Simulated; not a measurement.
**SnO2 (P4_2/mnm): H_O, q = +2**

Wanted: the geometry of H_O at charge +2 in SnO2 (P4_2/mnm), and the states that it brings. We take a cell of 72 host atoms with 1 O taken out and 1 H put in.

Main program and level: unnamed code; plane-wave PAW DFT, PBEsol; relaxation and single points of a defect supercell at fixed charge in a uniform background.

### 1. The starting structure

The cell holds 72 atoms: 24 Sn, 47 O and 1 H. Its edges and angles: a = 9.537 Å, b = 9.538 Å, c = 9.634 Å, α = 90.0°, β = 90.0°, γ = 90.0°. It derives from SnO2 (space group P4_2/mnm). Nearest the centre at fractional (0.403, 0.597, 0.500): H28 at 0.00 Å, Sn25 at 2.07 Å, Sn68 at 2.07 Å, Sn62 at 2.07 Å, O47 at 2.61 Å, O69 at 2.92 Å, O63 at 2.92 Å, O33 at 2.92 Å. The cell carries charge +2.

Coordinates:

```xyz
72
Lattice="9.5366 0.0000 0.0000 0.0000 9.5379 0.0000 0.0000 0.0000 9.6341" Properties=species:S:1:pos:R:3 pbc="T T T"
Sn    2.3841    2.3845    1.6057
Sn    0.0000    0.0000    0.0000
O     1.4603    1.4609    0.0000
O     3.8444    0.9235    1.6057
O     0.9239    3.8454    1.6057
O     3.3080    3.3080    0.0000
Sn    2.3841    2.3845    4.8171
Sn    0.0000    0.0000    3.2114
O     1.4603    1.4609    3.2114
O     3.8444    0.9235    4.8171
O     0.9239    3.8454    4.8171
O     3.3080    3.3080    3.2114
Sn    2.3841    2.3845    8.0284
Sn    0.0000    0.0000    6.4228
O     1.4603    1.4609    6.4228
O     3.8444    0.9235    8.0284
O     0.9239    3.8454    8.0284
O     3.3080    3.3080    6.4228
Sn    2.3841    7.1534    1.6057
Sn    0.0000    4.7689    0.0000
O     1.4603    6.2299    0.0000
O     3.8444    5.6925    1.6057
O     0.9239    8.6143    1.6057
O     3.3080    8.0770    0.0000
Sn    2.3841    7.1534    4.8171
Sn    0.0000    4.7689    3.2114
O     1.4603    6.2299    3.2114
H     3.8444    5.6925    4.8171
O     0.9239    8.6143    4.8171
O     3.3080    8.0770    3.2114
Sn    2.3841    7.1534    8.0284
Sn    0.0000    4.7689    6.4228
O     1.4603    6.2299    6.4228
O     3.8444    5.6925    8.0284
O     0.9239    8.6143    8.0284
O     3.3080    8.0770    6.4228
Sn    7.1524    2.3845    1.6057
Sn    4.7683    0.0000    0.0000
O     6.2286    1.4609    0.0000
O     8.6127    0.9235    1.6057
O     5.6921    3.8454    1.6057
O     8.0763    3.3080    0.0000
Sn    7.1524    2.3845    4.8171
Sn    4.7683    0.0000    3.2114
O     6.2286    1.4609    3.2114
O     8.6127    0.9235    4.8171
O     5.6921    3.8454    4.8171
O     8.0763    3.3080    3.2114
Sn    7.1524    2.3845    8.0284
Sn    4.7683    0.0000    6.4228
O     6.2286    1.4609    6.4228
O     8.6127    0.9235    8.0284
O     5.6921    3.8454    8.0284
O     8.0763    3.3080    6.4228
Sn    7.1524    7.1534    1.6057
Sn    4.7683    4.7689    0.0000
O     6.2286    6.2299    0.0000
O     8.6127    5.6925    1.6057
O     5.6921    8.6143    1.6057
O     8.0763    8.0770    0.0000
Sn    7.1524    7.1534    4.8171
Sn    4.7683    4.7689    3.2114
O     6.2286    6.2299    3.2114
O     8.6127    5.6925    4.8171
O     5.6921    8.6143    4.8171
O     8.0763    8.0770    3.2114
Sn    7.1524    7.1534    8.0284
Sn    4.7683    4.7689    6.4228
O     6.2286    6.2299    6.4228
O     8.6127    5.6925    8.0284
O     5.6921    8.6143    8.0284
O     8.0763    8.0770    6.4228
```

Screening for the image-charge correction: ε∞ = (4.60, 4.60, 4.91), ε0 = (13.48, 13.48, 10.41), from a response run on this crystal (DFPT, PBEsol) at that run's own cell.

The cell's shortest repeat is 9.5 Å.

Spin is on, and the cell's moment is fixed at 1 μB.

### 2. Geometry, PBEsol

Each atom starts 0.05 Å or so off its site in a random direction: a symmetric start keeps its symmetry, and would miss off-centre moves and Jahn–Teller distortions. Forces are taken at one point at (¼, ¼, ¼). The cell holds 2 electrons fewer than the neutral one, with a uniform background that keeps it neutral on the whole. The electron count is odd, so at least one spin is unpaired; this run locks the moment at 1 μB.

The input, qp2_M1.relax/input.yaml:

```yaml
crystal:
  lattice:
    - [4.76829321, 0.0, 0.0]
    - [0.0, 4.76893569, 0.0]
    - [0.0, 0.0, 3.21137958]
  atoms:
    - { symbol: Sn, position: [0.5, 0.5, 0.5] }
    - { symbol: Sn, position: [0.0, 0.0, 0.0] }
    - { symbol: O, position: [0.3062512, 0.30634092, 0.0] }
    - { symbol: O, position: [0.8062512, 0.19365908, 0.5] }
    - { symbol: O, position: [0.1937488, 0.80634092, 0.5] }
    - { symbol: O, position: [0.6937488, 0.69365908, 0.0] }
  supercell: [2, 2, 3]
  defects: [{ substitution: { at: 27, symbol: H } }]
total_charge: 2
basis:
  ecutwfc: 420
  xc_grid: 2
hamiltonian:
  xc: pbesol
  pseudopotentials: { kind: paw, paw: { folder: soft_1 }, xc_functional: pbe }
kpoints:
  mp_grid: { grid: [1, 1, 1], shift: [0.25, 0.25, 0.25] }
magnetization:
  spin_polarized: true
  initial_magnetization: 1
  spin_locking: { lock_magnetization: hard }
scf:
  occupations: { method: fixed }
  max_iter: 60
output:
  forces: true
  charged_corrections: { epsilon: [4.6, 4.6, 4.91], static_epsilon: [13.48, 13.48, 10.41] }
relax:
  f_tol: 0.02
  max_steps: 80
  random_displacement: { amplitude: 0.05, seed: 1100 }
checkpoint:
  write: "../qp2_M1.relax.run"
  compress: false
  write_wavefunctions: true
  write_every: 100000
```

On the command line:

```
dft run input.yaml --threads 4 --pin off --max-ram 15073MiB --backend cpu --events-out ev --progress --plain --runs-dir out
```

Numbers of over 12 decimals in the logs are rounded to 6 here.

Output:

```text
[... repeated set-up lines and file paths are left out, and long positions are rounded to six places ...]
Engine: dft, aarch64-unknown-linux-gnu
Pseudopotentials: kind: paw
Pseudopotential: Sn, paw, valence charge 14, recommended cutoff 420 eV (normal), soft_1/Sn.paw
Pseudopotential: O, paw, valence charge 6, recommended cutoff 420 eV (normal), soft_1/O.paw
Pseudopotential: H, paw, valence charge 1, recommended cutoff 420 eV (normal), soft_1/H.paw
Functional definition: PBEsol
  exchange = pbesol_x
  correlation = pbesol_c
Crystal: 72 atoms, lattice volume = 876.309 Å³
Basis set: ecut = 420 eV, 17113 PW (Γ), exchange–correlation on 128×128×144 points (8 copies of the dense FFT grid, shifted against one another)
Bands: 381, of which v1, the nominal top of the filled ones, is band 309 counted from 1 (308 counted from 0)
Symmetry: 1 space group operations
k-points: 1
Non-local potential: Sn, projectors of the file, l = 0: 2, l = 1: 2, l = 2: 2, l = 3: 1
Non-local potential: O, projectors of the file, l = 0: 2, l = 1: 2, l = 2: 1
Non-local potential: H, projectors of the file, l = 0: 2, l = 1: 1
PAW form: soft (Blöchl's): semilocal exchange-correlation on the pseudo side does not see the compensation charge
PAW frozen core: Sn, regenerated for the run's functional, and the local potential with it (the file was generated under x = pbe(κ = 0.804, μ = 0.219515), c = pbe(β = 0.066725))
PAW frozen core: O, regenerated for the run's functional, and the local potential with it (the file was generated under x = pbe(κ = 0.804, μ = 0.219515), c = pbe(β = 0.066725))
PAW one-centre angular grid: Sn, 590 points (default); XC on 64 Gauss nodes
PAW one-centre angular grid: O, 110 points (default); XC on 64 Gauss nodes
PAW one-centre angular grid: H, 110 points (default); XC on 64 Gauss nodes
Initial density: superposition of atomic densities (chi_scale 0.1, normalization cell, long waves kept (reshape's long-wave potential 0.29 eV rms))
Starting moments: Σ|m| = 1 μB on 72 of 72 sites
Initial wavefunctions: pseudopotential atomic-orbital guess
Functional: x = pbesol(κ = 0.804, μ = 0.123457), c = pbesol(β = 0.046)
SCF iter   1: F=—  HF=-169199.284314 eV  |F-HF|=—  |Δ(HF+E_count)|=         —  Δρ=3.63e-2 (↑3.63e-2 ↓3.57e-2)  dr2=3.40e1  dr2_m=3.57e-2  M=1.000 μB ∫|m|=1.041 μB  β_m=0.30  ethr=3.10e-3  ⟨swp⟩=4.0  Hψ=2444  notcnv=0  defer=138
preconditioner: auto → Resta (q_TF=auto, 2.573 Å⁻¹)  ε∞=3.5  [insulator: Δε(μ)=0.219 eV  Ē_g=19.759 eV  n_scr=250 (ndim 8)  ℏωp=31.2 eV  f_vac=0.000  ε∞_Penn≈3.5]
spin=Collinear: Resta preconditioning applied to the charge; magnetization (m = ρ↑ − ρ↓) channel mixes plain (no charge-response kernel on spin).
SCF iter   2: F=—  HF=-169193.603678 eV  |F-HF|=—  |Δ(HF+E_count)|=    5.68e0  Δρ=2.40e-2 (↑2.40e-2 ↓2.37e-2)  dr2=1.38e1  dr2_m=1.36e-2  M=1.000 μB ∫|m|=1.055 μB  β_m=0.54  ethr=3.10e-3  ⟨swp⟩=2.0  Hψ=830  notcnv=0  defer=139
SCF iter   3: F=—  HF=-169190.464872 eV  |F-HF|=—  |Δ(HF+E_count)|=    3.14e0  Δρ=7.43e-3 (↑6.08e-3 ↓7.43e-3)  dr2=1.29e0  dr2_m=2.03e-2  M=1.000 μB ∫|m|=1.116 μB  β_m=0.60  ethr=2.23e-3  ⟨swp⟩=2.0  Hψ=1208  notcnv=0  defer=138
SCF iter   4: F=—  HF=-169190.460072 eV  |F-HF|=—  |Δ(HF+E_count)|=   4.80e-3  Δρ=5.58e-3 (↑3.38e-3 ↓5.58e-3)  dr2=7.57e-1  dr2_m=1.86e-2  M=1.000 μB ∫|m|=1.131 μB  β_m=0.52  ethr=2.09e-4  ⟨swp⟩=2.0  Hψ=1014  notcnv=0  defer=141
SCF iter   5: F=—  HF=-169190.371418 eV  |F-HF|=—  |Δ(HF+E_count)|=   8.87e-2  Δρ=1.75e-3 (↑1.06e-3 ↓1.75e-3)  dr2=6.53e-2  dr2_m=2.90e-3  M=1.000 μB ∫|m|=1.131 μB  β_m=0.60  ethr=1.23e-4  ⟨swp⟩=2.0  Hψ=975  notcnv=0  defer=141
SCF iter   6: F=—  HF=-169190.383577 eV  |F-HF|=—  |Δ(HF+E_count)|=   1.22e-2  Δρ=1.62e-3 (↑9.06e-4 ↓1.62e-3)  dr2=5.95e-2  dr2_m=2.10e-3  M=1.000 μB ∫|m|=1.133 μB  β_m=0.51  ethr=1.06e-5  ⟨swp⟩=2.0  Hψ=1053  notcnv=0  defer=141
SCF iter   7: F=—  HF=-169190.381790 eV  |F-HF|=—  |Δ(HF+E_count)|=   1.79e-3  Δρ=3.55e-4 (↑3.41e-4 ↓3.55e-4)  dr2=3.45e-3  dr2_m=5.93e-5  M=1.000 μB ∫|m|=1.134 μB  β_m=0.61  ethr=9.64e-6  ⟨swp⟩=2.0  Hψ=869  notcnv=0  defer=141
SCF iter   8: F=—  HF=-169190.384926 eV  |F-HF|=—  |Δ(HF+E_count)|=   3.14e-3  Δρ=3.41e-4 (↑1.98e-4 ↓3.41e-4)  dr2=2.69e-3  dr2_m=7.77e-5  M=1.000 μB ∫|m|=1.134 μB  β_m=0.53  ethr=5.59e-7  ⟨swp⟩=2.0  Hψ=1044  notcnv=0  defer=138
SCF iter   9: F=—  HF=-169190.384905 eV  |F-HF|=—  |Δ(HF+E_count)|=   2.09e-5  Δρ=7.46e-5 (↑6.05e-5 ↓7.46e-5)  dr2=1.55e-4  dr2_m=1.76e-6  M=1.000 μB ∫|m|=1.135 μB  β_m=0.60  ethr=4.37e-7  ⟨swp⟩=2.0  Hψ=917  notcnv=0  defer=138
SCF iter  10: F=—  HF=-169190.384978 eV  |F-HF|=—  |Δ(HF+E_count)|=   7.37e-5  Δρ=5.78e-5 (↑3.53e-5 ↓5.78e-5)  dr2=7.58e-5  dr2_m=2.11e-6  M=1.000 μB ∫|m|=1.135 μB  β_m=0.52  ethr=2.51e-8  ⟨swp⟩=2.0  Hψ=981  notcnv=0  defer=138
SCF iter  11: F=—  HF=-169190.384978 eV  |F-HF|=—  |Δ(HF+E_count)|=   1.46e-7  Δρ=1.88e-5 (↑1.32e-5 ↓1.88e-5)  dr2=6.89e-6  dr2_m=3.06e-7  M=1.000 μB ∫|m|=1.135 μB  β_m=0.65  ethr=1.62e-9  ⟨swp⟩=2.0  Hψ=2260  notcnv=0
SCF iter  12: F=-169190.384981 eV  HF=-169190.384982 eV  |F-HF|=1.64e-6  |Δ(HF+E_count)|=   4.16e-6  Δρ=1.08e-5 (↑7.82e-6 ↓1.08e-5)  dr2=3.12e-6  dr2_m=5.36e-8  M=1.000 μB ∫|m|=1.135 μB  ethr=1.12e-9  ⟨swp⟩=3.0  Hψ=1650  notcnv=0
SCF 1 converged in 12 iterations: F = -169190.384981 eV  dr2 = 3.12e-6
  greatest PAW one-centre occupation: 0.997 electrons in one spin orbital (limit 2), on the Sn atom at site 25 (counted from 0), in its partial waves of l = 2
relax step   1: F+E_penalty+E_count = -169190.38498075 eV  Δ(F+E_penalty+E_count) = +0.000e0 eV  max|allowed force component| = 1.857e0 eV/Å  Δτ_max = 0.0000 Å  (12 SCF iters, dr2 threshold 1.00e-5 eV, accepted)
[... the SCF cycles and remarks between the steps are left out from here to the last step ...]
relax step   2: F+E_penalty+E_count = -169191.82161065 eV  Δ(F+E_penalty+E_count) = -1.437e0 eV  max|allowed force component| = 9.270e-1 eV/Å  Δτ_max = 0.1428 Å  (8 SCF iters, dr2 threshold 1.00e-4 eV, accepted)
relax step   3: F+E_penalty+E_count = -169192.11180272 eV  Δ(F+E_penalty+E_count) = -2.902e-1 eV  max|allowed force component| = 1.254e-1 eV/Å  Δτ_max = 0.0855 Å  (7 SCF iters, dr2 threshold 5.37e-5 eV, accepted)
relax step   4: F+E_penalty+E_count = -169192.11923497 eV  Δ(F+E_penalty+E_count) = -7.432e-3 eV  max|allowed force component| = 6.395e-2 eV/Å  Δτ_max = 0.0370 Å  (8 SCF iters, dr2 threshold 9.83e-7 eV, accepted)
SCF iter   1: F=—  HF=-169192.119658 eV  |F-HF|=—  |Δ(HF+E_count)|=         —  Δρ=2.90e-4 (↑2.56e-4 ↓2.90e-4)  dr2=1.82e-3  dr2_m=3.60e-5  M=1.000 μB ∫|m|=1.135 μB  β_m=0.30  ethr=1.68e-6  ⟨swp⟩=5.0  Hψ=1694  notcnv=0  defer=141
SCF iter   2: F=—  HF=-169192.119323 eV  |F-HF|=—  |Δ(HF+E_count)|=   3.35e-4  Δρ=1.76e-4 (↑1.69e-4 ↓1.76e-4)  dr2=6.80e-4  dr2_m=1.20e-5  M=1.000 μB ∫|m|=1.135 μB  β_m=0.51  ethr=2.95e-7  ⟨swp⟩=2.0  Hψ=902  notcnv=0  defer=141
SCF iter   3: F=—  HF=-169192.119147 eV  |F-HF|=—  |Δ(HF+E_count)|=   1.76e-4  Δρ=7.09e-5 (↑4.61e-5 ↓7.09e-5)  dr2=8.95e-5  dr2_m=4.65e-6  M=1.000 μB ∫|m|=1.135 μB  β_m=0.50  ethr=1.10e-7  ⟨swp⟩=2.0  Hψ=1230  notcnv=0  defer=135
SCF iter   4: F=—  HF=-169192.120483 eV  |F-HF|=—  |Δ(HF+E_count)|=   1.34e-3  Δρ=2.21e-5 (↑2.21e-5 ↓2.04e-5)  dr2=1.36e-5  dr2_m=3.66e-7  M=1.000 μB ∫|m|=1.135 μB  β_m=0.71  ethr=1.45e-8  ⟨swp⟩=2.0  Hψ=1243  notcnv=0  defer=134
SCF iter   5: F=—  HF=-169192.120485 eV  |F-HF|=—  |Δ(HF+E_count)|=   1.97e-6  Δρ=1.92e-5 (↑1.39e-5 ↓1.92e-5)  dr2=9.01e-6  dr2_m=1.84e-7  M=1.000 μB ∫|m|=1.135 μB  β_m=0.58  ethr=2.21e-9  ⟨swp⟩=2.0  Hψ=1243  notcnv=0  defer=134
SCF iter   6: F=—  HF=-169192.120483 eV  |F-HF|=—  |Δ(HF+E_count)|=   1.57e-6  Δρ=3.02e-6 (↑2.06e-6 ↓3.02e-6)  dr2=1.79e-7  dr2_m=1.45e-8  M=1.000 μB ∫|m|=1.135 μB  β_m=0.70  ethr=1.46e-9  ⟨swp⟩=2.0  Hψ=943  notcnv=0  defer=134
iter 7 did not close the SCF: its close was put off for a magnetic moment that had not settled (scf_convergence_deferred on its scf_iter line)
SCF iter   7: F=-169192.120483 eV  HF=-169192.120483 eV  |F-HF|=3.82e-8  |Δ(HF+E_count)|=   7.90e-8  Δρ=1.73e-6 (↑1.49e-6 ↓1.73e-6)  dr2=7.85e-8  dr2_m=1.73e-9  M=1.000 μB ∫|m|=1.135 μB  β_m=0.67  ethr=1.62e-11  ⟨swp⟩=4.0  Hψ=2273  notcnv=0
SCF iter   8: F=-169192.120483 eV  HF=-169192.120483 eV  |F-HF|=1.14e-8  |Δ(HF+E_count)|=   6.26e-9  Δρ=8.92e-7 (↑6.74e-7 ↓8.92e-7)  dr2=2.05e-8  dr2_m=4.66e-10  M=1.000 μB ∫|m|=1.135 μB  ethr=1.27e-11  ⟨swp⟩=1.0  Hψ=1935  notcnv=0
SCF 5 converged in 8 iterations: F = -169192.120483 eV  dr2 = 2.05e-8
relax step   5: F+E_penalty+E_count = -169192.12048307 eV  Δ(F+E_penalty+E_count) = -1.248e-3 eV  max|allowed force component| = 1.860e-2 eV/Å  Δτ_max = 0.0115 Å  (8 SCF iters, accepted)
NSCF: frozen V_eff on 1 k-points
the band table was solved once a step of the walk had ended and its energy, with any forces and stress, was formed, with the checks that follow a solve (3331 applications of the Hamiltonian). They found nothing against the state; [...]
SCF converged after 8 iterations
Stability checked in part: among states of this total moment the steps that led to this state did not find it unstable. No probe was made; neither looks for a lower state of another moment (fixed_total_moment; see scf.lower_state_search)
Magnetization: 1.0000 μB (309.0000 up, 308.0000 down)
Absolute magnetization: 1.1352 μB (∫|ρ↑−ρ↓|, with the PAW one-centre terms)
Spin contamination: 0.0003 ħ² per cell (⟨S²⟩ above its minimum at these occupations)
Per-site moments (μB) at R_I (Å): [(-0.000657032, 0.851283), (-0.000604369, 0.851994), (0.025151, 0.852033), [... 69 left out ...]
Free energy (F): -169192.120483 eV
Harris-Foulkes:  -169192.120483 eV  (|F-HF|=1.14e-8)
Internal energy: -169192.120483 eV  (E = F + TS)
E sigma→0 (E₀):  -169192.120483 eV
Fermi energy:    8.786510 (↑ 8.786510, ↓ 8.554079) eV
--- Per-component energies (eV) ---
  E_band       = -1674.904526
  E_kinetic    = 11990.494174
  E_local      = -38502.282948  (includes V_loc(G=0)·N_el)
  E_nonlocal   = 6013.091510
  E_hartree    = 17462.747889
  E_xc         = -6277.830904
  E_vxc        = -6154.645193  (∫ρ·V_xc dr)
  E_paw        = -110589.472006  (= ΣΔE_a)
  E_vpaw       = -9947.104275  (= ΣTr[D̂ρ^β])
  E_aug_tail   = 0.045000  (compensation charges beyond the density's cutoff)
  E_ewald      = -49297.407881
  E_core_change = 8.494681  (= ΣΔE_core)
  E_smearing   = -0.000000  (= −TS)
  E_closure    = 0.000000  (closes the sum)
  E_deformation_potential = 34.884241  (in the stress; not in F)
  Σ components = -169192.120483   (vs F -169192.120483, Δ=0.00e0)
--- Forces (eV/Å), atoms counted from 1 ---
  atom   1  Sn    -0.00264641    -0.00071905    -0.00455703
  atom   2  Sn    -0.00419770     0.00484382     0.00005509
  [... 15 atoms left out ...]
  atom  18  O      0.00130058     0.00566136    -0.00413547
  [... 6 atoms left out ...]
  atom  25  Sn     0.00898138    -0.00446894     0.00058375
  [... 1 atom left out ...]
  atom  27  O      0.00195029     0.00462490     0.00134114
  atom  28  H     -0.00142618     0.00115196     0.00214176
  [... 4 atoms left out ...]
  atom  33  O      0.00004091     0.00155217     0.00034075
  [... 13 atoms left out ...]
  atom  47  O     -0.00672696     0.00868200    -0.00375634
  [... 14 atoms left out ...]
  atom  62  Sn     0.00657619    -0.01108956    -0.00709810
  atom  63  O     -0.00726623    -0.00320199     0.00889171
  [... 4 atoms left out ...]
  atom  68  Sn     0.00767807    -0.00887189     0.00565994
  atom  69  O     -0.00559035    -0.00192449    -0.00784764
  [... 3 atoms left out ...]
  max |Σ_I F_I| component: 2.74e-5 eV/Å
--- Charged-cell corrections in eV (Makov–Payne, q = +2.000 e, ε = [13.480, 13.480, 10.410]) ---
  F (periodic)     = -169192.120483  (uncorrected; the corrections below are reported, never added to it)
  E_corr1          = +0.685827  (monopole, q²α_M/2ε̄L, of the cell on which ε is isotropic)
  F Makov-Payne    = -169191.434656  (F + E_corr1; no measured alignment; for a localised charge, not one spread in a band: unchecked)
  no potential alignment in this run, which stands beside a crystal: run the host's input off dft write-host-input, and read the two finished runs by dft place-levels (neither reads a slab, a wire or a sheet, whose cell leaves a vacuum)
--- Band table (eV) ---
  k-point 0 ↑: bands = ["-11.9577", "-11.8849", "-11.8485", "-11.8165", [... 373 left out ...] "19.6717", "19.7687", "19.8208", "19.8809"]
  k-point 0 ↓: bands = ["-11.9536", "-11.8804", "-11.8457", "-11.8128", [... 373 left out ...] "19.6809", "19.7797", "19.8285", "19.8898"]
--- Relaxed structure (5 steps of the walk, 5 accepted, 0 SCFs on fresh bases) ---
  F+E_penalty+E_count = -169192.12048307 eV   max|allowed force component| = 1.860e-2 eV/Å
  atoms:
    - { symbol: Sn, position: [0.249129, 0.250649, 0.166283] }
    - { symbol: Sn, position: [0.001587, -0.002102, -0.000319] }
    [... 15 atoms left out ...]
    - { symbol: O, position: [0.345014, 0.350838, 0.664440] }
    [... 6 atoms left out ...]
    - { symbol: Sn, position: [0.242302, 0.757189, 0.499647] }
    [... 1 atom left out ...]
    - { symbol: O, position: [0.157210, 0.649661, 0.335599] }
    - { symbol: H, position: [0.404457, 0.595068, 0.499406] }
    [... 4 atoms left out ...]
    - { symbol: O, position: [0.157784, 0.649304, 0.663604] }
    [... 13 atoms left out ...]
    - { symbol: O, position: [0.593696, 0.405788, 0.499728] }
    [... 14 atoms left out ...]
    - { symbol: Sn, position: [0.503263, 0.496285, 0.328993] }
    - { symbol: O, position: [0.648688, 0.654482, 0.334867] }
    [... 4 atoms left out ...]
    - { symbol: Sn, position: [0.503333, 0.496084, 0.670508] }
    - { symbol: O, position: [0.649055, 0.654162, 0.664529] }
    [... 3 atoms left out ...]
```

It took 3.7 min on 4 threads of Arm Neoverse V1, shared host; peak memory 3.6 GiB; 14 min of CPU time.

Step by step:

```
step  energy less that of the first step (eV)  largest force component (eV/Å)
   1                                   0.0000                          1.8575
   2                                  -1.4366                          0.9270
   3                                  -1.7268                          0.1254
   4                                  -1.7343                          0.0640
   5                                  -1.7355                          0.0186
```

The atoms that moved most (Å, from the sites as typed, ahead of the random displacement, the mean shift of all atoms taken out):

```
atom      dx      dy      dz  length
Sn25  -0.069   0.069   0.000   0.097
 O33   0.049  -0.037  -0.026   0.067
Sn68   0.037  -0.037   0.040   0.066
 O30   0.036  -0.047   0.026   0.065
Sn62   0.036  -0.035  -0.039   0.064
 O27   0.044  -0.033   0.025   0.060
 O36   0.033  -0.043  -0.026   0.060
 O18  -0.013   0.038  -0.018   0.044
```

The largest force component ends at 0.0186 eV/Å, within the tolerance of 0.02 eV/Å. The energy fell by 1.74 eV, counted from the randomly displaced start.

Neighbours of H28 at the end:

```
atom  distance (Å)
Sn62         2.114
Sn68         2.121
Sn25         2.187
 O47         2.553
 O63         2.874
 O18         2.877
 O12         2.877
 O69         2.879
 O30         2.880
 O33         2.882
 O27         2.885
 O36         2.888
```

[end of part 1 of 2]

[Logs are printed without paths, hosts, clocks, repeated set-up lines and the standing remarks that a program may print on its own settings, such as how far it seeks lower states.]

[Hosts, paths, dates, database ids (printed as entryN), source tags and the programs' standing remarks are cut or masked in the printed files.]

[A defect's name tells the site on which it was built; relaxed atoms can leave that site.]

[For some hosts the program warned that the k-mesh of the response run may be too coarse for force constants and the static dielectric constant; such warnings are not shown here.]
